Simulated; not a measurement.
## CuI (Marshite, F-43m) at temperature and pressure

Wanted: expansion, heat capacity and stiffness of CuI (Marshite) along isobars.

Main program and level: unnamed code; DFT RPBE, scalar-relativistic, plane waves, PAW.

Report form: the programs' logs are mostly left out.

The database entry behind the starting cell differs from later determinations by our own check (about 0.15 % long (mineral sample)), so it need not match the best structure at ambient conditions.

## (1) The structure

The structure is cubic, space group F-43m (No. 216). Conventional cell: a = 6.063 Å, b = 6.063 Å, c = 6.063 Å, α = 90.00°, β = 90.00°, γ = 90.00°. Nearest to Cu lie 4 I at 2.63 Å. I has 4 Cu at 2.63 Å nearest. Farther neighbours and most contacts between anions are not listed.

## (2) Probe on a coarse mesh

Before spending time, one coarse run tells the gap and the pressure of the starting cell.

input.yaml

```yaml
crystal:
  lattice:
    - [0.0, 3.0315, 3.0315]
    - [3.0315, 0.0, 3.0315]
    - [3.0315, 3.0315, 0.0]
  atoms:
    - { symbol: Cu, position: [0.25, 0.25, 0.25], spin: 1.0 }
    - { symbol: I, position: [0.0, 0.0, 0.0] }
kpoints:
  mp_grid: { grid: [6, 6, 6] }
hamiltonian:
  xc: rpbe
scf:
  occupations: { method: gaussian, width: 0.1 }
  lower_state_search: "off"
output:
  forces: true
  stress: true
  eigenvalues: true
  populations: true
magnetization:
  spin_polarized: true
```

Started as:

```
$ dft run input.yaml --threads 4 --pin off --max-ram 8192MiB --backend cpu --events-out ev --progress --plain --runs-dir out
```

Wall time 3.1 s (4 threads of Intel Xeon Platinum 8375C at 2.90GHz (Ice Lake), shared host); peak memory 0.42 GiB.

This step gave:

| Item | Value |
| --- | --- |
| pressure | 2.378 GPa |
| gap on the k-mesh | 1.259 eV |
| volume per atom | 27.86 Å³ |
| gap by spin | 1.259, 1.259 eV |

The start is under 2.4 GPa at this level and looks like an insulator or semiconductor on this mesh.

## (3) Relaxation

The vibrations must be taken about the equilibrium of this functional, not about the starting cell, so the structure is relaxed.

input.yaml

```yaml
crystal:
  lattice:
    - [0.0, 3.0315, 3.0315]
    - [3.0315, 0.0, 3.0315]
    - [3.0315, 3.0315, 0.0]
  atoms:
    - { symbol: Cu, position: [0.25, 0.25, 0.25] }
    - { symbol: I, position: [0.0, 0.0, 0.0] }
kpoints:
  mp_grid: { grid: [8, 8, 8] }
hamiltonian:
  xc: rpbe
scf:
  occupations: { method: gaussian, width: 0.02 }
output:
  forces: true
  stress: true
  eigenvalues: true
relax:
  adjacent_minimum: "off"
  f_tol: 0.005
  max_steps: 80
  cell: { stress_tol: 0.05 }
```

Elapsed: 5.5 s, on 4 threads; peak memory 0.47 GiB.

The steps of the relaxation:

```csv
step,energy less that of the first step (eV),largest force component (eV/Å),pressure (GPa),volume (Å³)
1,0.0000,0.0000,2.36,55.72
2,-0.0242,0.0000,0.31,58.88
3,-0.0246,0.0000,0.04,59.39
4*,-0.0255,0.0000,0.02,59.39
```

Relaxation steps marked * repeat the geometry before them on a plane-wave basis chosen anew for their cell, so energy and pressure can jump there.

The run keeps the 24 symmetry operations that it works with, so distortions that break them were not tested.

```csv
"conventional cell, symmetrised",before,after,change
a (Å),6.063,6.193,+2.1 %
b (Å),6.063,6.193,+2.1 %
c (Å),6.063,6.193,+2.1 %
volume (Å³/atom),27.86,29.69,+6.6 %
```

The relaxed structure:

```
Cu I
1.0
     0.00000    3.09662    3.09662
     3.09662    0.00000    3.09662
     3.09662    3.09662    0.00000
Cu I
1 1
Cartesian
  1.5483 1.5483 1.5483
  0.0000 0.0000 0.0000
```

Numbers from this step:

- pressure: 0.02106 GPa
- gap on the k-mesh: 1.105 eV
- volume per atom: 29.69 Å³

The relaxation ends with a pressure of 0.02 GPa.

## (4) Tight relaxation

The thresholds are tightened for a last relaxation ahead of the phonons, and where mesh or smearing change with them the cell follows.

input.yaml

```yaml
crystal:
  lattice:
    - [0.0, 3.0966242588, 3.0966242588]
    - [3.0966242588, 0.0, 3.0966242588]
    - [3.0966242588, 3.0966242588, 0.0]
  atoms:
    - { symbol: Cu, position: [0.25, 0.25, 0.25] }
    - { symbol: I, position: [0.0, 0.0, 0.0] }
kpoints:
  mp_grid: { grid: [8, 8, 8] }
hamiltonian:
  xc: rpbe
scf:
  occupations: { method: fixed }
output:
  forces: true
  stress: true
  eigenvalues: true
  write_density: true
  write_potential: true
  elf: true
  volumetric_format: npy
relax:
  adjacent_minimum: "off"
  f_tol: 0.001
  max_steps: 60
  cell: { stress_tol: 0.01 }
```

Elapsed: 3.9 s, on 4 threads; peak memory 0.48 GiB; 14 s of CPU time.

Little changed from the start: no atom moved by 0.005 Å and no cell edge by 0.1 %.

This step gave:

```
pressure          : 0.002138 GPa
gap on the k-mesh : 1.104 eV
volume per atom   : 29.71 Å³
```

ELF in the ac plane of a cell with a along [110], b along [-110] and c along [001] of the cube at fractional y = 0.000, with atoms of Cu and I within 0.2 Å of it. It is the smooth field of the valence electrons, not physical close to the nuclei.

Ten even steps from '_' (0.01) to '@' (0.75), each cell a mean:
```
--==%%%%++::..::++%%%%==----**%%##--....--##%%**--
**##%%##--..::..--##%%##****%%%%++::::::::++%%%%**
%%@@%%==::--==--::==%%@@%%%%%%**::::----::::**%%%%
%%##==::::**@@**::::++##%%%%**--::==%%%%==::--**%%
==--::..::**@@**::..::--====::::::==@@%%==::::--==
......::::--==--::::............::::====::::......
____......::::::......________....::::::::....____
______..............____________............______
__________......__________________........________
__________________________________________________
__________________________________________________
::..__________________..::::..________________..::
**++==..__________..==******++::____________::++**
@@%%%%++::______::++%%@@@@@@%%##--______..--##%%@@
##%%%%%%==..__..==%%%%%%##%%%%%%**::____::**%%%%%%
==**%%%%**::__::**%%%%**==++##%%%%==____==%%%%##++
====##@@##::..::##@@##====--**%%%%==....==%%%%**--
```
Columns run along a (8.8 Å), rows up along c (6.2 Å), edges of the conventional cell, whose origin can differ from the input's. Atoms in or near the plane, at fractional coordinates: Cu at (0.75, 0.75), Cu at (0.25, 0.75), I at (0.50, 0.00), I at (0.00, 0.00).

Electrostatic potential energy in the ac plane of a cell with a along [110], b along [-110] and c along [001] of the cube at fractional y = 0.000, with atoms of Cu and I within 0.2 Å of it. With pseudopotentials it is smooth inside the atoms' cores, unlike the true potential.

Ten even steps from '0' (-39 eV) to '9' (12 eV), each cell a mean:
```
9757999997579956899998669
6568877788656557887788755
6788621268876678841148876
8998400048998999610016999
9998300048999999610016999
9999621269999999841148999
9999876789999999987789999
9999999999999999999999999
9999999999999999999999999
9999999999999999999999999
9999999999999999999999999
9999999999999999999999999
9999999999999999999999999
7899999999987889999999988
5579999999755568999999865
8658999998568756999999657
9857999997589966899998669
```
Columns run along a (8.8 Å; values clipped at the 3rd and 97th percentile), rows up along c (6.2 Å), edges of the conventional cell, whose origin can differ from the input's. Atoms in or near the plane, at fractional coordinates: Cu at (0.75, 0.75), Cu at (0.25, 0.75), I at (0.50, 0.00), I at (0.00, 0.00).

Valence density in the ac plane of a cell with a along [110], b along [-110] and c along [001] of the cube at fractional y = 0.000, with atoms of Cu and I within 0.2 Å of it. It is the smooth field of the valence electrons, not physical close to the nuclei.

Ten steps, logarithmic in the rise over the least value, from '0' (0 e/Å³) to '9' (44 e/Å³), each cell a mean:
```
7521000001267742100001247
4321111111234421111111124
2111246421112111135531111
0001389831000000269962000
0001489831000000269962000
0000246420000000135531000
0000012100000000011110000
0000000000000000000000000
0000000000000000000000000
0000000000000000000000000
0000000000000000000000000
0000000000000000000000000
0000000000000000000000000
1100000000011100000000001
2210000000122211000000112
6421000001246531000000135
7631000001367742100001247
```
Columns run along a (8.8 Å), rows up along c (6.2 Å), edges of the conventional cell, whose origin can differ from the input's. Atoms in or near the plane, at fractional coordinates: Cu at (0.75, 0.75), Cu at (0.25, 0.75), I at (0.50, 0.00), I at (0.00, 0.00).

The residual pressure is 0.0021 GPa, small enough for phonons.

## (5) An input with a fault

This input was changed on purpose, to see how the program answers.

The cell differs from the one that the last finished run ended in (a 4.380 → 4.818 Å, b 4.380 → 4.818 Å, c 4.380 → 4.818 Å).

input.yaml

```yaml
crystal:
  lattice:
    - [0.0, 3.4069863472, 3.4069863472]
    - [3.4069863472, 0.0, 3.4069863472]
    - [3.4069863472, 3.4069863472, 0.0]
  atoms:
    - { symbol: Cu, position: [0.25, 0.25, 0.25] }
    - { symbol: I, position: [0.0, 0.0, 0.0] }
kpoints:
  mp_grid: { grid: [8, 8, 8] }
hamiltonian:
  xc: rpbe
scf:
  occupations: { method: fixed }
  max_iter: 80
output:
  eigenvalues: true
phonons:
  method: dfpt
  qmesh: [2, 2, 2]
  thermal_expansion: {}
```

Elapsed: 3.5 min, on 4 threads; peak memory 1.1 GiB.

The run was cut off at the time limit after its SCF cycle had converged; no result of it is taken.

The program's message: “cancelled by the caller after 1 completed SCF iterations”

The fault put into the input: a lattice 10 % too large as the start.

## (6) Relaxation under pressure, pressure 2 GPa

The study at pressure needs a start near its own equilibrium, so the cell is first relaxed to that pressure.

input.yaml

```yaml
crystal:
  lattice:
    - [0.0, 3.0972603156, 3.0972603156]
    - [3.0972603156, 0.0, 3.0972603156]
    - [3.0972603156, 3.0972603156, 0.0]
  atoms:
    - { symbol: Cu, position: [0.25, 0.25, 0.25] }
    - { symbol: I, position: [0.0, 0.0, 0.0] }
kpoints:
  mp_grid: { grid: [8, 8, 8] }
hamiltonian:
  xc: rpbe
scf:
  occupations: { method: fixed }
output:
  forces: true
  stress: true
  eigenvalues: true
relax:
  adjacent_minimum: "off"
  f_tol: 0.001
  max_steps: 60
  cell: { stress_tol: 0.05, p_target: 2.0 }
```

Elapsed: 5.2 s, on 4 threads; peak memory 0.47 GiB; 19 s of CPU time.

Relaxation path:

```csv
step,energy less that of the first step (eV),largest force component (eV/Å),pressure (GPa),volume (Å³)
1,0.0000,0.0000,0.00,59.42
2,0.0199,0.0000,2.11,56.04
3,0.0178,0.0000,1.99,56.20
4*,0.0190,0.0000,2.00,56.20
```

Relaxation steps marked * repeat the geometry before them on a plane-wave basis chosen anew for their cell, so energy and pressure can jump there.

The run keeps the 24 symmetry operations that it works with, so distortions that break them were not tested.

```csv
"conventional cell, symmetrised",before,after,change
a (Å),6.195,6.080,-1.8 %
b (Å),6.195,6.080,-1.8 %
c (Å),6.195,6.080,-1.8 %
volume (Å³/atom),29.71,28.10,-5.4 %
```

Final coordinates:

```xyz
2
Lattice="0.0000 3.0402 3.0402 3.0402 0.0000 3.0402 3.0402 3.0402 0.0000" Properties=species:S:1:pos:R:3 pbc="T T T"
Cu    1.5201    1.5201    1.5201
I     0.0000    0.0000    0.0000
```

Numbers from this step:

* pressure: 1.997 GPa
* gap on the k-mesh: 1.237 eV
* volume per atom: 28.10 Å³

The cell shrank by 5.4 % in volume.

## (7) The quasi-harmonic study, pressure 2 GPa

The study relaxes the crystal at several strains, solves the phonons on some of them and minimises the free energy at each temperature (static energy, vibrations, the electrons in a metal, and PV under a set pressure); the q-mesh sets how far the force constants reach.

input.yaml

```yaml
crystal:
  lattice:
    - [0.0, 3.0402430973, 3.0402430973]
    - [3.0402430973, 0.0, 3.0402430973]
    - [3.0402430973, 3.0402430973, 0.0]
  atoms:
    - { symbol: Cu, position: [0.25, 0.25, 0.25] }
    - { symbol: I, position: [0.0, 0.0, 0.0] }
kpoints:
  mp_grid: { grid: [8, 8, 8] }
hamiltonian:
  xc: rpbe
scf:
  occupations: { method: fixed }
output:
  eigenvalues: true
phonons:
  method: dfpt
  qmesh: [4, 4, 4]
  temperatures: { t_max: 500.0, t_step: 25 }
  thermal_expansion: { pressure: 2.0 }
```

The job ended after 15 min (4 threads; peak memory 2.1 GiB; 57 min of CPU time).

This step gave:

- pressure: 1.996 GPa
- gap on the k-mesh: 1.239 eV
- volume expansion coefficient at 298 K: 63.93 1e-6/K
- C_P at 298 K: 25.20 J/mol-atom/K
- entropy at 298 K: 47.81 J/mol-atom/K
- isothermal bulk modulus at 298 K: 35.47 GPa
- Grüneisen parameter at 298 K: 1.598
- volume at 298 K: 28.62 Å³/atom
- principal linear expansion coefficients at 298 K: 21.31, 21.31, 21.31 1e-6/K

Strained cells of the study; zero-point energy where phonons were solved; the pressures are stresses at a fixed cutoff and can carry an offset from the finite basis. Expansion cells, by row:

```csv
cell,|a| (Å),|b| (Å),|c| (Å),V (Å³/atom),E - E_lowest (meV/atom),"pressure, compression positive (GPa)",gap (eV),zero-point energy (meV/atom)
1,4.3,4.3,4.3,28.1,9.382,1.957,1.239,-
2,4.334,4.334,4.334,28.78,2.923,1.032,1.18,-
3,4.265,4.265,4.265,27.44,19.77,3,1.301,-
4,4.3,4.3,4.3,28.11,9.311,1.949,1.238,18.06
5,4.321,4.321,4.321,28.53,4.845,1.357,1.201,17.5
6,4.339,4.339,4.339,28.88,2.309,0.91,1.172,17.05
7,4.358,4.358,4.358,29.27,0.567,0.442,1.139,16.54
8,4.257,4.257,4.257,27.28,22.92,3.273,1.316,-
9,4.278,4.278,4.278,27.69,15.31,2.586,1.277,-
10,4.388,4.388,4.388,29.87,0,-0.2,1.093,-
```

Quasi-harmonic; a, b, c are the run's own cell vectors. Expansion, by row:

```csv
T (K),a (Å),b (Å),c (Å),alpha (deg),beta (deg),gamma (deg),cell volume (Å³/cell),alpha_a (1e-6/K),alpha_b (1e-6/K),alpha_c (1e-6/K),alpha_V (1e-6/K),C_P (J/mol-atom/K),C_V (J/mol-atom/K),S (J/mol-atom/K),B_T (GPa),B_S (GPa),Grueneisen,extrapolation,fit error (1e-6/K)
0,4.307,4.307,4.307,60,60,60,56.49,0,0,0,0,0,0,0,40.32,40.32,-,0,0
25,4.307,4.307,4.307,60,60,60,56.49,0.09,0.09,0.09,0.26,5.995,5.995,2.981,40.29,40.29,0.03,0,0
50,4.307,4.307,4.307,60,60,60,56.5,6.36,6.36,6.36,19.09,13.87,13.85,9.678,40.07,40.1,0.94,0,0
75,4.308,4.308,4.308,60,60,60,56.54,11.51,11.51,11.51,34.54,18.61,18.55,16.3,39.69,39.82,1.259,0,0.01
100,4.31,4.31,4.31,60,60,60,56.6,14.46,14.46,14.46,43.39,21.08,20.96,22.03,39.26,39.5,1.385,0,0.01
125,4.311,4.311,4.311,60,60,60,56.66,16.25,16.25,16.25,48.74,22.47,22.27,26.9,38.82,39.16,1.45,0,0.01
150,4.313,4.313,4.313,60,60,60,56.74,17.45,17.45,17.45,52.36,23.31,23.04,31.07,38.36,38.8,1.489,0,0.02
175,4.315,4.315,4.315,60,60,60,56.81,18.35,18.35,18.35,55.05,23.87,23.53,34.71,37.89,38.44,1.516,0,0.02
200,4.317,4.317,4.317,60,60,60,56.89,19.08,19.08,19.08,57.23,24.27,23.86,37.93,37.41,38.07,1.537,0,0.02
225,4.319,4.319,4.319,60,60,60,56.98,19.71,19.71,19.71,59.12,24.58,24.08,40.8,36.93,37.69,1.555,0,0.02
250,4.321,4.321,4.321,60,60,60,57.06,20.28,20.28,20.28,60.84,24.83,24.25,43.41,36.44,37.31,1.571,0,0.02
275,4.324,4.324,4.324,60,60,60,57.15,20.82,20.82,20.82,62.47,25.03,24.37,45.78,35.94,36.92,1.585,0,0.02
298.1,4.326,4.326,4.326,60,60,60,57.23,21.31,21.31,21.31,63.93,25.2,24.46,47.81,35.47,36.55,1.598,0,0.02
300,4.326,4.326,4.326,60,60,60,57.24,21.35,21.35,21.35,64.05,25.21,24.46,47.97,35.44,36.52,1.599,0,0.02
325,4.328,4.328,4.328,60,60,60,57.33,21.87,21.87,21.87,65.61,25.38,24.54,49.99,34.93,36.13,1.612,0,0.02
350,4.331,4.331,4.331,60,60,60,57.43,22.4,22.4,22.4,67.19,25.53,24.59,51.88,34.41,35.72,1.625,0,0.02
375,4.333,4.333,4.333,60,60,60,57.52,22.93,22.93,22.93,68.79,25.68,24.64,53.65,33.89,35.32,1.638,0,0.02
400,4.336,4.336,4.336,60,60,60,57.63,23.47,23.47,23.47,70.42,25.83,24.68,55.31,33.36,34.91,1.652,0,0.03
425,4.338,4.338,4.338,60,60,60,57.73,24.04,24.04,24.04,72.12,25.97,24.71,56.88,32.82,34.49,1.665,0,0.03
450,4.341,4.341,4.341,60,60,60,57.83,24.62,24.62,24.62,73.87,26.12,24.74,58.37,32.27,34.07,1.678,0,0.04
475,4.343,4.343,4.343,60,60,60,57.94,25.23,25.23,25.23,75.7,26.27,24.76,59.78,31.72,33.65,1.692,0,0.05
500,4.346,4.346,4.346,60,60,60,58.05,25.87,25.87,25.87,77.61,26.42,24.78,61.14,31.16,33.22,1.706,0,0.07
```

Expansion coefficient against temperature; values in 1e-6/K:

```csv
temperature (K),volume,principal 1
0,0,0
25,0.26,0.09
50,19.1,6.36
75,34.5,11.5
100,43.4,14.5
125,48.7,16.2
150,52.4,17.4
175,55.0,18.4
200,57.2,19.1
225,59.1,19.7
250,60.8,20.3
275,62.5,20.8
298,63.9,21.3
300,64.0,21.4
325,65.6,21.9
350,67.2,22.4
375,68.8,22.9
400,70.4,23.5
425,72.1,24.0
450,73.9,24.6
475,75.7,25.2
500,77.6,25.9
```

At 298 K the volume expansion is 63.9 × 10⁻⁶/K and B_T is 35.5 GPa. The program raised the cutoff to 487.2 eV by itself: with no cutoff typed, the study takes about 1.16 times the default for its relaxations and scales it with the volume for the phonons.

## (8) Relaxation under pressure, pressure 10 GPa

input.yaml

```yaml
crystal:
  lattice:
    - [0.0, 3.0972603156, 3.0972603156]
    - [3.0972603156, 0.0, 3.0972603156]
    - [3.0972603156, 3.0972603156, 0.0]
  atoms:
    - { symbol: Cu, position: [0.25, 0.25, 0.25] }
    - { symbol: I, position: [0.0, 0.0, 0.0] }
kpoints:
  mp_grid: { grid: [8, 8, 8] }
hamiltonian:
  xc: rpbe
scf:
  occupations: { method: fixed }
output:
  forces: true
  stress: true
  eigenvalues: true
relax:
  adjacent_minimum: "off"
  f_tol: 0.001
  max_steps: 60
  cell: { stress_tol: 0.05, p_target: 10.0 }
```

It took 8 s on 4 threads; peak memory 0.44 GiB.

The steps of the relaxation:

```csv
step,energy less that of the first step (eV),largest force component (eV/Å),pressure (GPa),volume (Å³)
1,0.0000,0.0000,0.00,59.42
2,0.1492,0.0000,6.90,51.15
3,0.3175,0.0000,11.40,48.14
4,0.2582,0.0000,9.90,49.04
5,0.2621,0.0000,10.00,48.98
6*,0.2659,0.0000,9.99,48.98
```

Relaxation steps marked * repeat the geometry before them on a plane-wave basis chosen anew for their cell, so energy and pressure can jump there.

The run keeps the 24 symmetry operations that it works with, so distortions that break them were not tested.

```csv
"conventional cell, symmetrised",before,after,change
a (Å),6.195,5.808,-6.2 %
b (Å),6.195,5.808,-6.2 %
c (Å),6.195,5.808,-6.2 %
volume (Å³/atom),29.71,24.49,-17.6 %
```

Final coordinates:

```cif
data_structure
_symmetry_space_group_name_H-M 'P 1'
_symmetry_Int_Tables_number 1
_cell_length_a 4.1069
_cell_length_b 4.1069
_cell_length_c 4.1069
_cell_angle_alpha 60.000
_cell_angle_beta 60.000
_cell_angle_gamma 60.000
_cell_volume 48.98
loop_
_atom_site_label
_atom_site_type_symbol
_atom_site_fract_x
_atom_site_fract_y
_atom_site_fract_z
_atom_site_occupancy
Cu1 Cu 0.25000 0.25000 0.25000 1
I2 I 0.00000 0.00000 0.00000 1
```

Numbers from this step:

- pressure: 9.989 GPa
- gap on the k-mesh: 1.630 eV
- volume per atom: 24.49 Å³

The cell shrank by 17.6 % in volume.

(Part 1 of 2 ends here.)

[Logs are printed without paths, hosts, clocks, repeated set-up lines and the standing remarks that a program may print on its own settings, such as how far it seeks lower states.]

[Hosts, paths, dates, database ids (printed as entryN), source tags and the programs' standing remarks are cut or masked in the printed files.]

[A step with changed settings may run another functional than the one named; its input shows which.]

[Pressures of single members of a volume series are the stress at the run's cutoff; with an incomplete basis they can lie off −dE/dV of the same runs, and they are not shown converged.]
